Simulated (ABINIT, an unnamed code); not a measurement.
# Converging GW for Ca3BiN (Pm-3m) in ABINIT, part 2 of 2

What does each rung of G0W0 on Ca3BiN (Pm-3m) buy?

ABINIT 10.8.3; LDA and many-body steps on it, plane waves. Known limits of the many-body steps: not at the basis limit; exchange with frozen shells missing; screening runs away on this mesh; no spin-orbit coupling; coarse k mesh.

So far. Step 3 (Screening, 2×2×2 mesh, 48 bands, screening to 62.6 eV): Local fields lower ε∞ by 17 %. The value itself is an artefact of the mesh, where one narrow direct gap carries too much weight. Step 4 (48 bands, 62.6 eV): The gap on the mesh goes from 0.34 eV to 1.27 eV, a correction of +0.94 eV.

## Step 6: 102 bands, 114.3 eV

This step: G0W0 on LDA, plane waves, norm-conserving pseudopotentials.

The input, run.abi:

```
acell 3*1.0 Angstrom
rprim 
  4.888400000000 0.000000000000 0.000000000000
  0.000000000000 4.888400000000 0.000000000000
  0.000000000000 0.000000000000 4.888400000000
ntypat 3
znucl 20 83 7
natom 5
typat 1 1 1 2 3
xred 
  0.000000000000 0.500000000000 0.500000000000
  0.500000000000 0.000000000000 0.500000000000
  0.500000000000 0.500000000000 0.000000000000
  0.000000000000 0.000000000000 0.000000000000
  0.500000000000 0.500000000000 0.500000000000
pp_dirpath "pseudos"
pseudos "Ca.upf, Bi.upf, N.upf"
ecut 36
ngkpt 2 2 2
nshiftk 1
shiftk 0 0 0
kptopt 1
chksymbreak 0
istwfk *1
occopt 1
irdwfk 1
optdriver 4
nband 102
gwcalctyp 0
ecutsigx 36
symsigma 1
nkptgw 1
kptgw 
  0.0000000000 0.0000000000 0.0000000000
bdgw 
  23 27
ecuteps 4.2
irdscr 1
ppmodel 1
indata_prefix "in"
outdata_prefix "out"
tmpdata_prefix "tmp"
```

Command:

```console
$ OMP_NUM_THREADS=1 mpirun -n 4 abinit run.abi > log
```

Numbers of over 12 decimals in the logs are rounded to 6 here.

What it wrote:

```text
.Version 10.8.3 of ABINIT. v10.8.2 released Aug 2026.

 Symmetries : space group Pm -3 m (#221); Bravais cP (primitive cubic)
[... echo of the input left out ...]
== DATASET  1 ==================================================================
-   mpi_nproc: 4, omp_nthreads: 1 (-1 if OMP is not activated)

--- !DatasetInfo
iteration_state: {dtset: 1, }
dimensions: {natom: 5, nkpt: 4, mband: 102, nsppol: 1, nspinor: 1, nspden: 1, mpw: 8217, }
cutoff_energies: {ecut:  36.0, pawecutdg:  -1.0, }
electrons: {nelect:   5.00000000E+01, charge:   0.00000000E+00, occopt:   1.00000000E+00, tsmear:   1.00000000E-02, }

 SIGMA: Calculation of the GW corrections

 Based on a program developped by R.W. Godby, V. Olevano, G. Onida, and L. Reining.
 Incorporated in ABINIT by V. Olevano, G.-M. Rignanese, and M. Torrent.
.Using double precision arithmetic ; gwpc =  8

[... cell and pseudopotentials left out ...]
--------------------------------------------------------------------------------

 ==== K-mesh for the wavefunctions ====
 Number of points in the irreducible wedge :     4
[... list of points left out ...]
 Together with 48 symmetry operations and time-reversal symmetry
 yields     8 points in the full Brillouin Zone.

 ==== Q-mesh for screening function ====
 Number of points in the irreducible wedge :     4
[... list of points left out ...]
 Together with 48 symmetry operations and time-reversal symmetry
 yields     8 points in the full Brillouin Zone.

 vcoul_init : cutoff-mode = AUXILIARY_FUNCTION
 q-points for optical limit:   1
     1)      0.000010    0.000020    0.000030
 setmesh: FFT mesh size selected  =    50x   50x   50
          total number of points  =       125000

 Number of electrons calculated from density =   50.0000; Expected =   50.0000
[...]
number of q-points in IBZ                           4
 number of symmetry operations                      48
 number of k-points in BZ                            8
 number of q-points in BZ                            8
 number of frequencies for dSigma/dE                 9
 frequency step for dSigma/dE [eV]                0.25
 number of omega for Sigma on real axis              0
 max omega for Sigma on real axis  [eV]           0.00
 zcut for avoiding poles [eV]                     0.10

 EPSILON^-1 parameters (SCR file):
 dimension of the eps^-1 matrix on file            341
 dimension of the eps^-1 matrix used               341
 number of plane-waves for wavefunctions          8217
 number of bands                                   102
 number of q-points in IBZ                           4
 number of frequencies                               2
 number of real frequencies                          1
 number of imag frequencies                          1

 matrix elements of self-energy operator (all in [eV])

 Perturbative Calculation

--- !SelfEnergy_ee
iteration_state: {dtset: 1, }
kpoint     : [   0.000,    0.000,    0.000, ]
spin       : 1
KS_gap     :    0.337
QP_gap     :    1.168
Delta_QP_KS:    0.832
data: !SigmaeeData |
     Band     E0 <VxcDFT>   SigX SigC(E0)      Z dSigC/dE  Sig(E)    E-E0       E
       23   6.020 -13.609 -16.157   2.694   0.776  -0.288 -13.496   0.113   6.133
       24   6.020 -13.609 -16.157   2.694   0.776  -0.288 -13.496   0.113   6.133
       25   6.020 -13.609 -16.157   2.694   0.776  -0.288 -13.496   0.113   6.133
       26   6.357 -10.000  -4.814  -4.007   0.802  -0.247  -9.055   0.945   7.302
       27   6.357 -10.000  -4.814  -4.007   0.802  -0.247  -9.055   0.945   7.302

== END DATASET(S) ==============================================================
================================================================================

 -outvars: echo values of variables after computation  --------
           etotal      0.0000000000E+00
            nband         102
             nkpt           4
          spgroup         221
 [... the other variables as echoed above ...]

 Calculation completed.
```

This step gave:

```yaml
g0w0_gap_on_the_points_computed: 1.169 eV
starting_gap_on_the_mesh: 0.3369 eV
k_of_the_valence_top: 0, 0, 0
k_of_the_conduction_bottom: 0, 0, 0
z_at_the_valence_top: 0.776
z_at_the_conduction_bottom: 0.802
least_direct_g0w0_gap_on_the_computed_points: 1.169 eV
```

Against G0W0 in ABINIT (2×2×2 mesh, 48 bands, screening to 62.6 eV, Godby-Needs plasmon pole), the gap moves by −0.104 eV.

## Step 7: Screening, 2×2×2 mesh, 214 bands, screening to 176.9 eV

This step: RPA screening on LDA, plane waves, norm-conserving pseudopotentials.

run.abi: that of step 6 with these lines changed.

```diff
@@ -26,15 +26,8 @@
 irdwfk 1
-optdriver 4
-nband 102
-gwcalctyp 0
-ecutsigx 36
-symsigma 1
-nkptgw 1
-kptgw 
-  0.0000000000 0.0000000000 0.0000000000
-bdgw 
-  23 27
-ecuteps 4.2
-irdscr 1
-ppmodel 1
+optdriver 3
+nband 214
+ecuteps 6.5
+inclvkb 2
+awtr 1
+symchi 1
 indata_prefix "in"
```

What it wrote:

```text
.Version 10.8.3 of ABINIT. v10.8.2 released Aug 2026.

 Symmetries : space group Pm -3 m (#221); Bravais cP (primitive cubic)
[... echo of the input left out ...]
== DATASET  1 ==================================================================
-   mpi_nproc: 4, omp_nthreads: 1 (-1 if OMP is not activated)

--- !DatasetInfo
iteration_state: {dtset: 1, }
dimensions: {natom: 5, nkpt: 4, mband: 214, nsppol: 1, nspinor: 1, nspden: 1, mpw: 8217, }
cutoff_energies: {ecut:  36.0, pawecutdg:  -1.0, }
[...]
--------------------------------------------------------------------------------
[... chi0 elements left out ...]
 For q-point:  0.000010 0.000020 0.000030
  dielectric constant = 310.3589
  dielectric constant without local fields = 366.9033

  Average fulfillment of the sum rule on Im[epsilon] for q-point    1 :     76.32  [%]
[... wings left out ...]
  q-point number  2        q = ( 0.500000, 0.000000, 0.000000) [r.l.u.]
--------------------------------------------------------------------------------
[... chi0 elements left out ...]
  Average fulfillment of the sum rule on Im[epsilon] for q-point    2 :     83.39  [%]

 [... 2 further q-points ...]
```

This step gave:

- ε∞ with local fields, on this mesh, along the program's q direction: 310.4
- the same without local fields: 366.9
- plasma frequency: 24.29 eV
- plane waves in the screening matrix: 619

## Step 8: 214 bands, 176.9 eV

This step: G0W0 on LDA, plane waves, norm-conserving pseudopotentials.

run.abi: that of step 7 with these lines changed.

```diff
@@ -26,8 +26,15 @@
 irdwfk 1
-optdriver 3
+optdriver 4
 nband 214
+gwcalctyp 0
+ecutsigx 36
+symsigma 1
+nkptgw 1
+kptgw 
+  0.0000000000 0.0000000000 0.0000000000
+bdgw 
+  23 27
 ecuteps 6.5
-inclvkb 2
-awtr 1
-symchi 1
+irdscr 1
+ppmodel 1
 indata_prefix "in"
```

What it wrote:

```text
.Version 10.8.3 of ABINIT. v10.8.2 released Aug 2026.

 Symmetries : space group Pm -3 m (#221); Bravais cP (primitive cubic)
[... echo of the input left out ...]
== DATASET  1 ==================================================================
-   mpi_nproc: 4, omp_nthreads: 1 (-1 if OMP is not activated)

--- !DatasetInfo
iteration_state: {dtset: 1, }
dimensions: {natom: 5, nkpt: 4, mband: 214, nsppol: 1, nspinor: 1, nspden: 1, mpw: 8217, }
cutoff_energies: {ecut:  36.0, pawecutdg:  -1.0, }
[...]
25   6.020 -13.609 -16.157   2.310   0.773  -0.293 -13.794  -0.184   5.836
       26   6.357 -10.000  -4.814  -4.298   0.800  -0.249  -9.289   0.710   7.067
       27   6.357 -10.000  -4.814  -4.298   0.800  -0.249  -9.289   0.710   7.067

== END DATASET(S) ==============================================================
================================================================================

 -outvars: echo values of variables after computation  --------
           etotal      0.0000000000E+00
            nband         214
             nkpt           4
          spgroup         221
 [... the other variables as echoed above ...]

 Calculation completed.
```

Numbers from this step:

* G0W0 gap on the points computed: 1.231 eV
* starting gap on the mesh: 0.3369 eV
* k of the valence top: 0, 0, 0
* k of the conduction bottom: 0, 0, 0
* least direct G0W0 gap on the computed points: 1.231 eV

Against G0W0 in ABINIT (2×2×2 mesh, 102 bands, screening to 114.3 eV, Godby-Needs plasmon pole), the gap moves by +0.062 eV.

## Step 9: The runs together

| run | mesh | bands | screening cutoff (eV) | DFT gap (eV) | gap on the mesh (eV) | direct (eV) | ε∞ used |
| --- | --- | --- | --- | --- | --- | --- | --- |
| 48 bands, 62.6 eV | 2×2×2 | 48 | 62.6 | 0.337 | 1.273 | 1.273 | 305.34 |
| 102 bands, 114.3 eV | 2×2×2 | 102 | 114.3 | 0.337 | 1.169 | 1.169 | 309.89 |
| 214 bands, 176.9 eV | 2×2×2 | 214 | 176.9 | 0.337 | 1.231 | 1.231 | 310.36 |

## Step 10: Outcome

```json
{"48 bands, 62.6 eV": "1.273 eV", "102 bands, 114.3 eV": "1.169 eV", "214 bands, 176.9 eV": "1.231 eV", "known limits": "not at the basis limit; exchange with frozen shells missing; screening runs away on this mesh; no spin-orbit coupling; coarse k mesh"}
```

What this shows: From the first rung to the last the gap moves by −0.04 eV. The gap turns back along the series, so no limit is drawn from it. In the G0W0 runs levels were corrected at 1 k point alone, so a gap called «on the mesh» is the least over those, and an edge elsewhere would be missed. The 2×2×2 mesh is coarse for this cell, which bears on the long-range parts of exchange and screening. Where an edge is built on 6p states of lead, bismuth or thallium, scalar-relativistic gaps usually stand too wide, by a few tenths to over one eV. The norm-conserving file of at least one element keeps a d shell over frozen s and p shells of the same row. Exchange with those shells is missing from the self-energy, an error of 0.3 to 0.9 eV in cases checked, whose sign depends on which edge lies on those atoms. On this mesh the RPA ε∞ passes 90, more than nearly any semiconductor shows; a coarse mesh does this where one point with a narrow direct gap carries much weight. The screening is then too strong, and the G0W0 gap should not be taken as the material's. The many-body steps are scalar-relativistic: spin-orbit coupling is not in them.

[Paths, hosts, dates, memory and timing lines, banners, echoed tables and standing remarks are left out of the program output.]

[Logs are printed without paths, hosts, clocks, repeated set-up lines and the standing remarks that a program may print on its own settings, such as how far it seeks lower states.]

[Runs of the session that timed out or met a known fault of the program may be left out.]

[Hosts, paths, dates, database ids (printed as entryN), source tags and the programs' standing remarks are cut or masked in the printed files.]

[G0W0 gaps are taken among the corrected bands and points alone; a level outside them can change the order at an edge.]

[Where the unnamed code stands beside ABINIT at settings called matched, ABINIT's density can come from a denser mesh and the files from another edition; pairs whose starting gaps differed by over 0.03 eV were left out, so agreement reads better than it is.]
